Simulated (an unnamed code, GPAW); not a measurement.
**Optical response of a layer of YCl (model structure)**

Wanted: the polarisability per area and the absorbance of a YCl (model structure) sheet. The cell was made here by substitution or stacking, whether or not such a phase is known. The cell is first relaxed with the unnamed code.

Calculated with GPAW 26.7.0; DFT, LDA, plane-wave PAW (GPAW data sets), scalar-relativistic, RPA, optical limit.

Most raw output is cut from this account.

## 1. Starting point

The cell holds 4 atoms: 2 Y and 2 Cl. Cell: a = 3.703 Å, b = 3.703 Å, c = 36.171 Å, α = 90.0°, β = 90.0°, γ = 60.0°. All Sc replaced by Y in a single layer of ScCl. Vacuum lies along c. The height across the vacuum is the one that the program set for its solve, not the one typed.

As a file:

```
Y Cl
1.0
     3.70283    0.00000    0.00000
     1.85142    3.20675    0.00000
     0.00000    0.00000   36.17066
Y Cl
2 2
Cartesian
  3.7028 2.1378 9.5613
  1.8514 1.0689 12.2401
  0.0000 0.0000 7.8080
  0.0000 0.0000 13.9934
```

## 2. Relaxation

Spectra hang on bond lengths, so the cell is first brought to its minimum.

This step: DFT, LDA, plane-wave PAW, default files, scalar-relativistic, relaxation (unnamed code).

The input, input.yaml:

```yaml
crystal:
  lattice:
    - [3.7028308812, 0.0, 0.0]
    - [1.8514154406, 3.206745609, 0.0]
    - [0.0, 0.0, 21.801412]
  atoms:
    - { symbol: "Y", position: [0.6666666667, 0.6666666667, 0.43856383] }
    - { symbol: "Y", position: [0.3333333333, 0.3333333333, 0.56143617] }
    - { symbol: Cl, position: [0.0, 0.0, 0.35814385] }
    - { symbol: Cl, position: [0.0, 0.0, 0.64185615] }
  periodic: [true, true, false]
kpoints:
  mp_grid: { grid: [7, 7, 1] }
scf:
  occupations: { method: fermi_dirac, width: 0.05 }
hamiltonian:
  xc: lda
output:
  forces: true
  stress: true
relax:
  f_tol: 0.02
  max_steps: 50
  cell: {}
```

Started as:

```console
$ dft run input.yaml --threads 1 --pin off --max-ram 4096MiB --backend cpu --events-out ev --progress --plain --runs-dir out
```

Wall time 30 s (1 thread of Arm Neoverse V2, shared host); peak memory 0.48 GiB.

With the open boundary the program solves in a cell lengthened to 36.2 Å along the normal; volumes below are of that cell.

Step by step:

```tsv
step	energy less that of the first step (eV)	largest force component (eV/Å)	volume (Å³)
1	0.0000	0.7196	429.49
2	0.0830	1.1507	420.92
3	-0.0672	0.0996	414.36
4	-0.0716	0.0815	412.04
5	-0.0732	0.0067	409.23
6	-0.0732	0.0006	408.88
7*	-0.0731	0.0006	408.88
```

Relaxation steps marked * repeat the geometry before them on a plane-wave basis chosen anew for their cell, so energy and pressure can jump there. Relaxation step 2 was tried and not accepted.

The run keeps the 12 symmetry operations that it works with, so distortions that break them were not tested.

```tsv
cell as run	before	after	change
a (Å)	3.703	3.613	-2.4 %
b (Å)	3.703	3.613	-2.4 %
```

The atoms that moved most (Å, along periodic axes as changes of fractional coordinates times the final cell, across vacuum about the mean position):

```tsv
atom	dx	dy	dz	length
Y1	0.000	0.000	-0.055	0.055
Y2	0.000	0.000	0.055	0.055
Cl3	0.000	0.000	-0.037	0.037
Cl4	0.000	0.000	0.037	0.037
```

The relaxed structure:

```xyz
4
Lattice="3.6129 0.0000 0.0000 1.8065 3.1289 0.0000 0.0000 0.0000 36.1707" Properties=species:S:1:pos:R:3
Y     3.6129    2.0859    9.5061
Y     1.8065    1.0430   12.2953
Cl    0.0000    0.0000    7.7710
Cl    0.0000    0.0000   14.0304
```

The relaxation ends with a largest force component of 6.3e-4 eV/Å.

## 3. Ground state

The self-consistent density comes first; it also tells whether there is a gap, which decides the occupations and the need for a Drude term.

This step: DFT, LDA, plane-wave PAW (GPAW data sets), scalar-relativistic, ground state (GPAW 26.7.0).

The cell differs from the one that the last finished run ended in (c 36.171 → 21.801 Å).

The input, gs.py:

```python
from ase import Atoms
from ase.dft.bandgap import bandgap
from gpaw import GPAW, PW, FermiDirac

atoms = Atoms(['Y', 'Y', 'Cl', 'Cl'],
              cell=[[3.612903756898, -0.000000000029, 0.000000000000],
                    [1.806451878474, 3.128866434887, 0.000000000000],
                    [0.000000000000, 0.000000000000, 21.801412000000]],
              scaled_positions=[[0.666666666667, 0.666666666667, 0.436029701800],
                                [0.333333333333, 0.333333333333, 0.563970298200],
                                [0.000000000000, 1.000000000000, 0.356446126000],
                                [1.000000000000, 0.000000000000, 0.643553874000]],
              pbc=[True, True, False])
atoms.calc = GPAW(mode=PW(400), xc='LDA', kpts={'size': (7, 7, 1), 'gamma': True},
                  occupations=FermiDirac(0.05), maxiter=150, txt='gs.txt')
print('energy (eV)', atoms.get_potential_energy())
print('Fermi level (eV)', atoms.calc.get_fermi_level())
print('valence electrons', atoms.calc.get_number_of_electrons())
print('gap (eV)', bandgap(atoms.calc, output=None)[0])
print('direct gap (eV)', bandgap(atoms.calc, direct=True, output=None)[0])
atoms.calc.write('gs.gpw')
```

Started as:

```console
$ OMP_NUM_THREADS=1 python gs.py
```

This step gave:

| Item | Value |
| --- | --- |
| energy | -20.85 eV |
| Fermi energy | -0.3850 eV |
| electrons | 36 |

There are states at the Fermi level within the smearing, so the occupations stay smeared and the carriers get a Drude term.

## 4. Bands for the response

The response needs many more empty bands than the density does.

This step: DFT, LDA, plane-wave PAW (GPAW data sets), scalar-relativistic, bands at fixed density (GPAW 26.7.0).

The input, nscf.py:

```python
from ase.dft.bandgap import bandgap
from gpaw import GPAW, FermiDirac

calc = GPAW('gs.gpw').fixed_density(kpts={'size': (24, 24, 1), 'gamma': True}, nbands=68, convergence={'bands': 62},
                                    occupations=FermiDirac(0.05), txt='nscf.txt')
print('gap (eV)', bandgap(calc, output=None)[0])
print('direct gap (eV)', bandgap(calc, direct=True, output=None)[0])
print('top band over the Fermi level (eV)', min(calc.get_eigenvalues(kpt=k)[61] for k in range(len(calc.get_ibz_k_points()))) - calc.get_fermi_level())
calc.write('full.gpw', mode='all')
```

Started as:

```console
$ OMP_NUM_THREADS=1 python nscf.py
```

## 5. Dielectric function, RPA

Local fields let the induced charge screen the field inside the cell, which as a rule lowers ε, most along directions where the density is uneven.

This step: DFT, LDA, plane-wave PAW (GPAW data sets), scalar-relativistic, RPA, optical limit (GPAW 26.7.0).

The input, df.py:

```python
from gpaw.response.df import DielectricFunction

df = DielectricFunction('full.gpw', frequencies={'type': 'nonlinear', 'domega0': 0.03, 'omega2': 8},
                        ecut=80,
                        eta=0.1,
                        nbands=62,
                        truncation='2D',
                        rate=0.03,
                        txt='df.txt')
for direction in ['x', 'z']:
    df.get_polarizability(xc='RPA', direction=direction, filename=f'df_{direction}.csv')
```

Started as:

```console
$ OMP_NUM_THREADS=1 python df.py
```

Read-outs, printed or worked out from the files:

| Property | Result |
| --- | --- |
| strongest absorbance peak | 5.659 eV |
| peak absorbance | 12.63 % |

Some rows of df_x.csv (energy; Re and Im without local fields; Re and Im with them):

```text
0.000000, 1713.168291, 0.000000, 1709.590828, 0.000000
0.460735, -10.881380, 23.740502, -9.745015, 23.725722
0.943989, -2.898940, 3.044135, -3.530243, 3.255213
1.451455, 2.514350, 1.791342, 1.593636, 1.432066
1.984998, 3.292593, 2.554468, 2.961710, 2.158897
2.546682, 4.020976, 5.355968, 4.137978, 4.595162
3.138794, 0.194690, 5.361271, 0.375264, 5.426338
3.763875, -0.019315, 1.838116, -0.347271, 2.143593
4.424758, 2.036491, 1.651260, 1.469281, 1.580264
5.124608, 2.350801, 2.781317, 1.909683, 2.433437
5.866977, 0.074936, 3.442355, 0.068023, 3.241979
6.655862, 0.003267, 2.485623, -0.409543, 2.591534
7.495775, 0.258135, 2.038645, -0.073767, 1.672080
8.391833, 0.374858, 2.367758, 0.091718, 1.929296
9.349861, -0.261920, 2.502227, -0.396809, 1.985883
10.376517, -0.200763, 1.706055, -0.497326, 1.368192
11.479449, -0.858873, 1.411832, -0.852346, 1.147957
12.667487, -0.321689, 1.291144, -0.367246, 0.713031
13.950874, -0.837401, 1.260527, -0.446817, 0.849146
15.341572, -0.782495, 0.803954, -0.423919, 0.621590
```

The absorbance of the free sheet, E ∥ x by photon energy; read off at these points:

```tsv
photon energy (eV)	absorbance of the free sheet, E ∥ x (%)
0.50	6.30
1.00	1.66
1.50	1.38
2.00	2.66
2.50	6.33
3.00	9.72
3.10	9.80
3.50	7.05
4.00	3.74
4.50	4.58
5.00	6.74
5.50	11.4
5.66	12.6
6.00	10.6
6.50	9.53
7.00	8.32
7.50	7.37
8.00	8.64
8.50	9.94
8.70	10.3
9.00	9.66
9.28	10.6
9.50	10.2
10.00	9.12
10.50	8.62
11.00	8.40
11.25	9.12
11.50	7.61
12.00	5.68
12.50	5.71
13.00	6.92
13.50	7.27
14.00	6.94
14.50	6.81
15.00	5.85
15.50	5.77
16.00	5.59
```

The Im polarisability per area by photon energy; read off at these points:

```tsv
photon energy (eV)	E ∥ x (Å)	E ∥ z (Å)
0.50	21.2	0.0128
1.00	2.66	0.00583
1.50	1.46	0.00705
2.00	2.15	0.0103
2.50	4.25	0.0240
2.90	5.88	0.0393
3.00	5.65	0.0568
3.50	3.41	0.0484
4.00	1.52	0.0762
4.50	1.68	0.0486
5.00	2.27	0.0567
5.50	3.68	0.0580
5.66	4.03	0.0543
6.00	3.11	0.0767
6.50	2.55	0.0662
7.00	2.04	0.0613
7.50	1.67	0.0611
8.00	1.86	0.157
8.50	2.05	0.206
8.70	2.09	0.184
9.00	1.87	0.187
9.50	1.88	0.266
10.00	1.58	0.245
10.50	1.41	0.257
11.00	1.31	0.344
11.50	1.13	0.429
12.00	0.789	0.340
12.50	0.762	0.515
13.00	0.899	0.701
13.50	0.914	0.721
14.00	0.837	1.09
14.13	0.820	1.18
14.50	0.793	0.994
15.00	0.652	0.937
15.50	0.621	0.707
16.00	0.582	0.679
```

Table of Re polarisability per area by photon energy:

```tsv
photon energy (eV)	E ∥ x (Å)	E ∥ z (Å)
0.5	-10.8	0.563
1.0	-2.71	0.556
1.5	1.87	0.566
2.0	2.98	0.577
2.5	4.45	0.586
3.0	1.30	0.600
3.5	-0.826	0.586
4.0	0.398	0.581
4.5	1.60	0.565
5.0	1.72	0.591
5.5	1.69	0.592
6.0	0.170	0.629
6.5	-0.184	0.604
7.0	-0.371	0.633
7.5	-0.0670	0.688
8.0	0.163	0.750
8.5	0.0317	0.720
9.0	-0.146	0.730
9.5	-0.446	0.687
10.0	-0.715	0.709
10.5	-0.458	0.770
11.0	-0.607	0.813
11.5	-0.839	0.707
12.0	-0.628	0.825
12.5	-0.490	0.846
13.0	-0.261	0.832
13.5	-0.465	0.839
14.0	-0.449	0.710
14.5	-0.470	0.235
15.0	-0.482	0.103
15.5	-0.384	0.0228
16.0	-0.467	0.0105
```

The most distinct maxima of the absorbance of the free sheet, E ∥ x lie at 3.10, 5.66, 9.28 and 13.34 eV, the highest at 5.66 eV. The most distinct maxima of the Im polarisability per area (E ∥ x) lie at 2.90 and 5.66 eV, the highest at 2.90 eV.

## 6. Outcome

| Quantity | Value |
| --- | --- |
| strongest absorbance peak | 5.66 eV |
| peak absorbance | 12.6 % |

At this level (LDA, RPA) the YCl sheet is metallic or nearly so and absorbs 3.1 % of green light at normal incidence. In the base run the highest peak of the absorbance, the carriers’ rise at the lowest energies apart, is 12.6 % of normally incident light, at 5.66 eV (E ∥ x, up to 16 eV). The carriers' damping of 0.03 eV is typed, not computed; it shapes the response at the lowest energies. The sum runs over mesh points, so small or evenly spaced maxima can still be ripples of the mesh. The curves end at 16 eV, about where the summed bands run out. GPAW gives the polarisability directly, with the Coulomb interaction cut off across the sheet. In this version of GPAW the matrix elements of the optical limit are incomplete, which can lower ε − 1 by up to a tenth where first-row anions or d states rule, and shift it by more in d metals. GPAW's carrier term has the form −ωp²/(ω + i·rate)², which damps like twice the rate and fails at low energy, so the curves leave the lowest energies out.

[Machine, clock and banner lines and Python warnings are left out of the logs.]

[Logs are printed without paths, hosts, clocks, repeated set-up lines and the standing remarks that a program may print on its own settings, such as how far it seeks lower states.]

[Hosts, paths, dates, database ids (printed as entryN), source tags and the programs' standing remarks are cut or masked in the printed files.]
